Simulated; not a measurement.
# Preparing ZrO2 (P2_1/c) as a host crystal

Before any defect goes in: ZrO2 (P2_1/c) at rest, and how it screens a charge.

Main program and level: unnamed code; plane-wave PAW DFT, r2SCAN; relaxation of the host's cell and atoms; PAW set soft_1, in the first sound run; inputs show where later runs differ.

### Step 1. Set-up

Symmetry: P2_1/c, No. 14, monoclinic system. Conventional cell: a = 5.154 Å, b = 5.228 Å, c = 5.330 Å, α = 90.00°, β = 99.44°, γ = 90.00°. Nearest to Zr lie 7 O at 2.06 to 2.26 Å. Nearest to O lie 3 Zr at 2.06 to 2.16 Å. O has 4 Zr at 2.16 to 2.26 Å nearest. Farther neighbours and most contacts between anions are not listed.

### Step 2. Host cell relaxation

Cell and atoms are relaxed together, until forces and stress fall under their thresholds.

cell/input.yaml

```yaml
crystal:
  lattice:
    - [5.1539878, 0.0, 0.0]
    - [0.0, 5.2281087, 0.0]
    - [-0.873866, 0.0, 5.2575678]
  atoms:
    - { symbol: Zr, position: [0.72369083, 0.95785343, 0.79040241] }
    - { symbol: Zr, position: [0.72369083, 0.54214657, 0.29040241] }
    - { symbol: Zr, position: [0.27630917, 0.45785343, 0.70959759] }
    - { symbol: Zr, position: [0.27630917, 0.04214657, 0.20959759] }
    - { symbol: O, position: [0.0692086, 0.16628806, 0.84382813] }
    - { symbol: O, position: [0.0692086, 0.33371194, 0.34382813] }
    - { symbol: O, position: [0.55069697, 0.25742044, 0.02139567] }
    - { symbol: O, position: [0.44930303, 0.75742044, 0.47860433] }
    - { symbol: O, position: [0.55069697, 0.24257956, 0.52139567] }
    - { symbol: O, position: [0.44930303, 0.74257956, 0.97860433] }
    - { symbol: O, position: [0.9307914, 0.66628806, 0.65617187] }
    - { symbol: O, position: [0.9307914, 0.83371194, 0.15617187] }
basis:
  ecutwfc: 500
  xc_grid: 2
hamiltonian:
  xc: r2scan
  pseudopotentials: { kind: paw, paw: { folder: soft_1 } }
kpoints:
  mp_grid: { grid: [6, 6, 5] }
scf:
  occupations: { method: fixed }
  max_iter: 100
relax:
  f_tol: 0.005
  max_steps: 60
  cell: {}
output:
  forces: true
  stress: true
checkpoint:
  write: "../cell.run"
  compress: false
  write_wavefunctions: false
  write_every: 100000
```

Command:

```bash
$ dft run input.yaml --threads 32 --pin off --max-ram 56524MiB --backend cuda --events-out ev --progress --plain --runs-dir out --max-vram 78GiB
```

Numbers of over 12 decimals in the logs are rounded to 6 here.

Output:

```text
Engine: dft, aarch64-unknown-linux-gnu
[...]
Pseudopotential: Zr, paw, valence charge 12, recommended cutoff 500 eV (meta_gga), soft_1/Zr.paw
Pseudopotential: O, paw, valence charge 6, recommended cutoff 500 eV (meta_gga), soft_1/O.paw
Functional definition: r2SCAN
[...]
Crystal: 12 atoms, lattice volume = 141.668 Å³
Basis set: ecut = 500 eV, 3631 PW (Γ), exchange–correlation on 80×80×80 points (8 copies of the dense FFT grid, shifted against one another)
Bands: 60, of which v1, the nominal top of the filled ones, is band 48 counted from 1 (47 counted from 0)
[...]
Space group: P21/c (ITA 14), of the structure as read, at distance tolerance 5.2e-5 Å
k-points: 64 of 180
[...]
relax step   1: F+E_penalty+E_count = -21353.03293169 eV  Δ(F+E_penalty+E_count) = +0.000e0 eV  max|allowed force component| = 2.516e-2 eV/Å  Δτ_max = 0.0000 Å  P = -0.207 GPa  Ω = 141.668 Å³  (9 SCF  [...]
[...]
Crystal: 12 atoms, lattice volume = 141.556 Å³
[...]
SCF iter   1: F=—  HF=-21353.033038 eV  |F-HF|=—  |Δ(HF+E_count)|=         —  Δρ=3.10e-4  dr2=7.87e-5  dr2_τ=1.22e-3  ethr=8.34e-8  ⟨swp⟩=2.0  Hψ=12735  notcnv=0  defer=321
automatic band count: iteration 1 solves 56 bands in place of 60: the levels show a gap, and the empty bands left out lie too high to hold charge; the band table lists the bands solved (type scf.n_ext [...]
[...]
SCF 5 converged in 4 iterations: F = -21353.033269 eV  dr2 = 2.18e-11
relax step   5: F+E_penalty+E_count = -21353.03326857 eV  Δ(F+E_penalty+E_count) = +5.061e-5 eV  max|allowed force component| = 4.790e-3 eV/Å  Δτ_max = 0.0000 Å  P = -0.008 GPa  Ω = 141.595 Å³  stress [...]
[...]
SCF converged after 4 iterations
[...]
--- Stress (GPa, compression-positive) ---
        0.002619       0.000000       0.009734
        0.000000      -0.022861       0.000000
        0.009735       0.000000      -0.004262
  P = ⅓ Tr σ = -0.0082 GPa (-0.082 kbar)
--- Band table (eV; the first three rows and the last of 64) ---
[...]
--- Relaxed structure (4 steps of the walk, 4 accepted, 1 SCFs on fresh bases) ---
[...]
```

Wall time 4.3 s (1 × NVIDIA GB200 with 32 threads of Arm Neoverse V2, shared host); peak memory 1.1 GiB.

Little changed from the start: no atom moved by 0.005 Å and no cell edge by 0.1 %.

This step gave:

* pressure: -0.008168 GPa

### Step 3. Dielectric tensors of the host

The response to a uniform electric field gives the electronic dielectric tensor.

This step: plane-wave PAW DFPT, PBEsol; dielectric tensors, Born charges and zone-centre modes of the host; PAW set soft_1.

eps/input.yaml

```yaml
crystal:
  lattice:
    - [5.1522434742, 0.0, 0.001764101]
    - [0.0, 5.2270185328, 0.0]
    - [-0.8717706928, 0.0, 5.2574176663]
  atoms:
    - { symbol: Zr, position: [0.7238562944, 0.9578882596, 0.7902402178] }
    - { symbol: Zr, position: [0.7238562944, 0.5421117404, 0.2902402178] }
    - { symbol: Zr, position: [0.2761437056, 0.4578882596, 0.7097597822] }
    - { symbol: Zr, position: [0.2761437056, 0.0421117404, 0.2097597822] }
    - { symbol: O, position: [0.0692047823, 0.1663111091, 0.8440248159] }
    - { symbol: O, position: [0.0692047823, 0.3336888909, 0.3440248159] }
    - { symbol: O, position: [0.5503968326, 0.2573720312, 0.022093127] }
    - { symbol: O, position: [0.4496031674, 0.7573720312, 0.477906873] }
    - { symbol: O, position: [0.5503968326, 0.2426279688, 0.522093127] }
    - { symbol: O, position: [0.4496031674, 0.7426279688, 0.977906873] }
    - { symbol: O, position: [0.9307952177, 0.6663111091, 0.6559751841] }
    - { symbol: O, position: [0.9307952177, 0.8336888909, 0.1559751841] }
basis:
  ecutwfc: 420
hamiltonian:
  xc: pbesol
  pseudopotentials: { kind: paw, paw: { folder: soft_1 }, xc_functional: pbe }
kpoints:
  mp_grid: { grid: [5, 5, 5] }
scf:
  occupations: { method: fixed }
  max_iter: 100
phonons:
  method: dfpt
  dielectric: true
  rigid_motions: translations
```

Output:

```text
[...]
Crystal: 12 atoms, lattice volume = 141.595 Å³
Basis set: ecut = 420 eV, 2767 PW (Γ), exchange–correlation on 72×72×72 points (8 copies of the dense FFT grid, shifted against one another)
Bands: 60, of which v1, the nominal top of the filled ones, is band 48 counted from 1 (47 counted from 0)
[...]
k-points: 63 of 125 (irreducible under 1 space group operation, time reversal used)
[...]
SCF iter   1: F=—  HF=-21023.577322 eV  |F-HF|=—  |Δ(HF+E_count)|=         —  Δρ=5.12e-2  dr2=3.31e0  ethr=3.10e-3  ⟨swp⟩=4.4  Hψ=12356  notcnv=0  defer=515
[...]
SCF iter   2: F=—  HF=-21023.318455 eV  |F-HF|=—  |Δ(HF+E_count)|=   2.59e-1  Δρ=3.02e-2  dr2=1.11e0  ethr=3.10e-3  ⟨swp⟩=2.0  Hψ=4488  notcnv=0  defer=615
[...]
SCF iter  11: F=-21023.196602 eV  HF=-21023.196602 eV  |F-HF|=3.27e-11  |Δ(HF+E_count)|=  5.64e-10  Δρ=1.82e-7  dr2=5.16e-11  ethr=1.00e-12  ⟨swp⟩=16.7  Hψ=24045  notcnv=0
SCF 1 converged in 11 iterations: F = -21023.196602 eV  dr2 = 5.16e-11
[...]
SCF 1 converged in 5 iterations: F = -21022.978120 eV  dr2 = 2.94e-8
[...]
SCF converged after 11 iterations
[...]
```

Run time: 14 s. Hardware: 1 × NVIDIA GB200 with 32 threads; peak memory 3.3 GiB.

Reading the cycles: dr2 is the Hartree energy of the density residual (eV), the measure of convergence; HF is the Harris–Foulkes estimate of the energy, which meets the free energy F at convergence.

Electronic dielectric tensor:

```
5.41 0.00 0.17
0.00 5.46 0.00
0.17 0.00 5.06
```

Static dielectric tensor:

```
24.57  0.00  1.56
 0.00 22.75  0.00
 1.56  0.00 17.91
```

The principal values of the electronic dielectric tensor are 4.99, 5.46 and 5.47. The principal values of the static dielectric tensor are 17.56, 22.75 and 24.92.

### Step 4. Primitive cell on a dense mesh

A dense mesh gives the host's converged energy, against which the supercell's sampling is tested.

This step: plane-wave PAW DFT, r2SCAN; single point of the host's primitive cell on a dense mesh; PAW set soft_1.

dense/input.yaml, as its differences from eps/input.yaml of step 3:

```diff
@@ -19,14 +19,11 @@
 basis:
-  ecutwfc: 420
+  ecutwfc: 500
+  xc_grid: 2
 hamiltonian:
-  xc: pbesol
-  pseudopotentials: { kind: paw, paw: { folder: soft_1 }, xc_functional: pbe }
+  xc: r2scan
+  pseudopotentials: { kind: paw, paw: { folder: soft_1 } }
 kpoints:
-  mp_grid: { grid: [5, 5, 5] }
+  mp_grid: { grid: [6, 6, 5] }
 scf:
-  occupations: { method: fixed }
-  max_iter: 100
-phonons:
-  method: dfpt
-  dielectric: true
-  rigid_motions: translations
+  occupations: { method: fermi_dirac, width: 0.01 }
+  max_iter: 80
```

Output:

```text
[...]
Crystal: 12 atoms, lattice volume = 141.595 Å³
Basis set: ecut = 500 eV, 3631 PW (Γ), exchange–correlation on 80×80×80 points (8 copies of the dense FFT grid, shifted against one another)
Bands: 60, of which v1, the nominal top of the filled ones, is band 48 counted from 1 (47 counted from 0)
[...]
k-points: 64 of 180
[...]
SCF iter   2: F=—  HF=-21352.701916 eV  |F-HF|=—  |Δ(HF+E_count)|=   1.96e-1  Δρ=3.59e-2  dr2=1.25e0  dr2_τ=1.76e-1  ethr=3.10e-3  ⟨swp⟩=2.0  Hψ=6758  notcnv=0  defer=448
[...]
SCF iter   8: F=—  HF=-21353.033268 eV  |F-HF|=—  |Δ(HF+E_count)|=   5.19e-5  Δρ=1.62e-5  dr2=3.88e-7  dr2_τ=2.41e-8  ethr=6.25e-9  ⟨swp⟩=3.0  Hψ=6925  notcnv=0  defer=128
SCF iter   9: F=-21353.033269 eV  HF=-21353.033269 eV  |F-HF|=8.88e-10  |Δ(HF+E_count)|=   1.51e-7  Δρ=2.46e-6  dr2=8.96e-9  dr2_τ=7.13e-10  ethr=1.47e-10  ⟨swp⟩=3.0  Hψ=8081  notcnv=0
SCF 1 converged in 9 iterations: F = -21353.033269 eV  dr2 = 8.96e-9
[...]
SCF converged after 9 iterations
Free energy (F): -21353.033269 eV
[...]
Fermi energy:    12.105012 eV
[...]
```

The job ended after 1.6 s (1 × NVIDIA GB200 with 32 threads; peak memory 1 GiB).

### Step 5. Self-consistent run

This step: plane-wave PAW DFT, r2SCAN; single point of the defect-free supercell, a test of its k-points; PAW set soft_1.

System of this step: ZrO2 (P2_1/c). The cell holds 96 atoms: 32 Zr and 64 O. Its edges and angles: a = 10.304 Å, b = 10.454 Å, c = 10.658 Å, α = 90.0°, β = 99.4°, γ = 90.0°.

pristine.sampling/input.yaml

```yaml
crystal:
  lattice:
    - [10.3044869485, 0.0, 0.003528202]
    - [0.0, 10.4540370656, 0.0]
    - [-1.7435413857, 0.0, 10.5148353325]
  atoms:
    - { symbol: Zr, position: [0.3619281472, 0.4789441298, 0.3951201089] }
    - { symbol: Zr, position: [0.3619281472, 0.2710558702, 0.1451201089] }
    - { symbol: Zr, position: [0.1380718528, 0.2289441298, 0.3548798911] }
    - { symbol: Zr, position: [0.1380718528, 0.0210558702, 0.1048798911] }
    - { symbol: O, position: [0.0346023912, 0.0831555546, 0.422012408] }
    - { symbol: O, position: [0.0346023912, 0.1668444454, 0.172012408] }
    - { symbol: O, position: [0.2751984163, 0.1286860156, 0.0110465635] }
    - { symbol: O, position: [0.2248015837, 0.3786860156, 0.2389534365] }
    - { symbol: O, position: [0.2751984163, 0.1213139844, 0.2610465635] }
    - { symbol: O, position: [0.2248015837, 0.3713139844, 0.4889534365] }
    - { symbol: O, position: [0.4653976088, 0.3331555546, 0.327987592] }
    - { symbol: O, position: [0.4653976088, 0.4168444454, 0.077987592] }
    - { symbol: Zr, position: [0.3619281472, 0.4789441298, 0.8951201089] }
    - { symbol: Zr, position: [0.3619281472, 0.2710558702, 0.6451201089] }
    - { symbol: Zr, position: [0.1380718528, 0.2289441298, 0.8548798911] }
    - { symbol: Zr, position: [0.1380718528, 0.0210558702, 0.6048798911] }
    - { symbol: O, position: [0.0346023912, 0.0831555546, 0.922012408] }
    - { symbol: O, position: [0.0346023912, 0.1668444454, 0.672012408] }
    - { symbol: O, position: [0.2751984163, 0.1286860156, 0.5110465635] }
    - { symbol: O, position: [0.2248015837, 0.3786860156, 0.7389534365] }
    - { symbol: O, position: [0.2751984163, 0.1213139844, 0.7610465635] }
    - { symbol: O, position: [0.2248015837, 0.3713139844, 0.9889534365] }
    - { symbol: O, position: [0.4653976088, 0.3331555546, 0.827987592] }
    - { symbol: O, position: [0.4653976088, 0.4168444454, 0.577987592] }
    - { symbol: Zr, position: [0.3619281472, 0.9789441298, 0.3951201089] }
    - { symbol: Zr, position: [0.3619281472, 0.7710558702, 0.1451201089] }
    - { symbol: Zr, position: [0.1380718528, 0.7289441298, 0.3548798911] }
    - { symbol: Zr, position: [0.1380718528, 0.5210558702, 0.1048798911] }
    - { symbol: O, position: [0.0346023912, 0.5831555546, 0.422012408] }
    - { symbol: O, position: [0.0346023912, 0.6668444454, 0.172012408] }
[... 60 atom lines left out ...]
    - { symbol: O, position: [0.7751984163, 0.6286860156, 0.5110465635] }
    - { symbol: O, position: [0.7248015837, 0.8786860156, 0.7389534365] }
    - { symbol: O, position: [0.7751984163, 0.6213139844, 0.7610465635] }
    - { symbol: O, position: [0.7248015837, 0.8713139844, 0.9889534365] }
    - { symbol: O, position: [0.9653976088, 0.8331555546, 0.827987592] }
    - { symbol: O, position: [0.9653976088, 0.9168444454, 0.577987592] }
basis:
  ecutwfc: 500
  xc_grid: 2
hamiltonian:
  xc: r2scan
  pseudopotentials: { kind: paw, paw: { folder: soft_1 } }
kpoints:
  mp_grid: { grid: [1, 1, 1], shift: [0.25, 0.25, 0.25] }
scf:
  occupations: { method: fermi_dirac, width: 0.01 }
  max_iter: 80
```

Output:

```text
[...]
Crystal: 96 atoms, lattice volume = 1132.759 Å³
Basis set: ecut = 500 eV, 28759 PW (Γ), exchange–correlation on 160×160×160 points (8 copies of the dense FFT grid, shifted against one another)
Bands: 480, of which v1, the nominal top of the filled ones, is band 384 counted from 1 (383 counted from 0)
[...]
k-points: 1
[...]
SCF iter   2: F=—  HF=-170821.601019 eV  |F-HF|=—  |Δ(HF+E_count)|=    1.54e0  Δρ=3.59e-2  dr2=1.00e1  dr2_τ=1.42e0  ethr=3.10e-3  ⟨swp⟩=2.0  Hψ=809  notcnv=0  defer=92
[...]
SCF iter   8: F=—  HF=-170824.277696 eV  |F-HF|=—  |Δ(HF+E_count)|=   1.41e-3  Δρ=1.54e-5  dr2=2.76e-6  dr2_τ=1.63e-7  ethr=6.57e-9  ⟨swp⟩=3.0  Hψ=829  notcnv=0  defer=55
SCF iter   9: F=-170824.277697 eV  HF=-170824.277697 eV  |F-HF|=6.87e-8  |Δ(HF+E_count)|=   1.15e-6  Δρ=3.90e-6  dr2=1.55e-7  dr2_τ=1.40e-8  ethr=1.30e-10  ⟨swp⟩=3.0  Hψ=1023  notcnv=0
SCF 1 converged in 9 iterations: F = -170824.277697 eV  dr2 = 1.55e-7
[...]
SCF converged after 9 iterations
Free energy (F): -170824.277697 eV
[...]
Fermi energy:    12.112220 eV
[...]
```

It took 1.3 s on 1 × NVIDIA GB200 with 32 threads; peak memory 1.5 GiB.

Numbers from this step:

| Property | Result |
| --- | --- |
| energy over dense mesh | -1.20e-4 eV/atom |

### Step 6. Defect free supercell relaxed from its symmetric sites

This cell, the one that will hold the defects, is built from the relaxed host. Its coarser k-points can move the atoms a little, so it is relaxed from the symmetric sites, as the reference for the test of stability.

This step: plane-wave PAW DFT, r2SCAN; relaxation of the defect-free supercell from its symmetric sites; PAW set soft_1.

pristine.symmetric/input.yaml, as its differences from pristine.sampling/input.yaml of step 5:

```diff
@@ -54 +54,12 @@
   max_iter: 80
+output:
+  forces: true
+relax:
+  f_tol: 0.01
+  max_steps: 60
+  escape_saddle: false
+checkpoint:
+  write: "../pristine.symmetric.run"
+  compress: false
+  write_wavefunctions: false
+  write_every: 100000
```

Output:

```text
[...]
Crystal: 96 atoms, lattice volume = 1132.759 Å³
Basis set: ecut = 500 eV, 28759 PW (Γ), exchange–correlation on 160×160×160 points (8 copies of the dense FFT grid, shifted against one another)
Bands: 480, of which v1, the nominal top of the filled ones, is band 384 counted from 1 (383 counted from 0)
[...]
k-points: 1
[...]
SCF iter   9: F=-170824.277697 eV  HF=-170824.277697 eV  |F-HF|=6.22e-8  |Δ(HF+E_count)|=   1.16e-6  Δρ=3.79e-6  dr2=1.47e-7  dr2_τ=1.30e-8  ethr=3.26e-10  ⟨swp⟩=4.0  Hψ=1258  notcnv=0
SCF 1 converged in 9 iterations: F = -170824.277697 eV  dr2 = 1.47e-7
[...]
relax step   1: F+E_penalty+E_count = -170824.27769692 eV  Δ(F+E_penalty+E_count) = +0.000e0 eV  max|allowed force component| = 7.003e-3 eV/Å  Δτ_max = 0.0000 Å  (9 SCF iters, dr2 threshold 2.50e-6 eV [...]
[...]
SCF iter   1: F=—  HF=-170824.277697 eV  |F-HF|=—  |Δ(HF+E_count)|=         —  Δρ=3.80e-6  dr2=1.48e-7  dr2_τ=1.33e-8  ethr=1.87e-11  ⟨swp⟩=1.0  Hψ=1032  notcnv=0  defer=55
[...]
relax step   2: F+E_penalty+E_count = -170824.27769692 eV  Δ(F+E_penalty+E_count) = -1.019e-9 eV  max|allowed force component| = 7.015e-3 eV/Å  Δτ_max = 0.0000 Å  (2 SCF iters, accepted)
[...]
SCF 3 converged in 2 iterations: F = -170824.277697 eV  dr2 = 9.44e-9
SCF converged after 2 iterations
[...]
```

Wall time 2.6 s (1 × NVIDIA GB200 with 32 threads); peak memory 1.6 GiB.

Hardly anything moved in the relaxation; the energy changed by under 0.2 meV an atom.

### Step 7. Defect free supercell relaxed from displaced atoms

This step: plane-wave PAW DFT, r2SCAN; relaxation of the defect-free supercell from random displacements, a test of the host's stability; PAW set soft_1.

pristine.rattled/input.yaml, as its differences from pristine.symmetric/input.yaml of step 6:

```diff
@@ -58,6 +58,6 @@
   f_tol: 0.01
-  max_steps: 60
-  escape_saddle: false
+  max_steps: 120
+  random_displacement: { amplitude: 0.08, seed: 8863 }
 checkpoint:
-  write: "../pristine.symmetric.run"
+  write: "../pristine.rattled.run"
   compress: false
```

Output:

```text
[...]
Crystal: 96 atoms, lattice volume = 1132.759 Å³
Basis set: ecut = 500 eV, 28759 PW (Γ), exchange–correlation on 160×160×160 points (8 copies of the dense FFT grid, shifted against one another)
Bands: 480, of which v1, the nominal top of the filled ones, is band 384 counted from 1 (383 counted from 0)
[...]
k-points: 1
[...]
SCF 1 converged in 9 iterations: F = -170819.603674 eV  dr2 = 1.07e-6
[...]
relax step   1: F+E_penalty+E_count = -170819.60367435 eV  Δ(F+E_penalty+E_count) = +0.000e0 eV  max|allowed force component| = 3.024e0 eV/Å  Δτ_max = 0.0000 Å  (9 SCF iters, dr2 threshold 2.50e-6 eV, [...]
[...]
relax step   5: F+E_penalty+E_count = -170824.27788828 eV  Δ(F+E_penalty+E_count) = -2.424e-8 eV  max|allowed force component| = 6.954e-3 eV/Å  Δτ_max = 0.0000 Å  (2 SCF iters, accepted)
[...]
SCF 6 converged in 2 iterations: F = -170824.277888 eV  dr2 = 1.45e-8
SCF converged after 2 iterations
[...]
```

Run time: 5.4 s. Hardware: 1 × NVIDIA GB200 with 32 threads; peak memory 1.5 GiB.

Step by step:

```
step  energy less that of the first step (eV)  largest force component (eV/Å)
   1                                   0.0000                          3.0235
   3                                  -4.6679                          0.0880
   5                                  -4.6742                          0.0070
```

The relaxation ends 49 meV an atom lower than the displaced start, with a largest force component of 0.0070 eV/Å.

### Step 8. Summary of results

```
primitive cell vectors, lengths                                      : 5.152, 5.227, 5.329 Å
electronic dielectric constant                                       : principal values (4.99, 5.46, 5.47)
static dielectric constant                                           : principal values (17.56, 22.75, 24.92)
gap on the k-mesh of the response run (PBEsol)                       : 3.62 eV
supercell relaxed in its symmetry less the displaced and relaxed one : 0.000 eV
energy an atom at one point at (¼, ¼, ¼) less that on the dense mesh : 0.000 eV
```

What this shows: Step 7: The energy fell by 4.674 eV from the randomly displaced start; the atoms end within 0.005 Å of the sites as typed, once the mean shift is taken out. The displaced cell ends within 0.01 eV of the symmetric one relaxed in its symmetry, so no lower structure shows in this supercell. The k-mesh can miss the band edges, so this gap is an upper bound at this level. All at zero temperature.

[Logs are printed without paths, hosts, clocks, repeated set-up lines and the standing remarks that a program may print on its own settings, such as how far it seeks lower states.]

[Hosts, paths, dates, database ids (printed as entryN), source tags and the programs' standing remarks are cut or masked in the printed files.]

[Runs of the host that timed out are not shown.]

[For some hosts the program warned that the k-mesh of the response run may be too coarse for force constants and the static dielectric constant; such warnings are not always shown.]
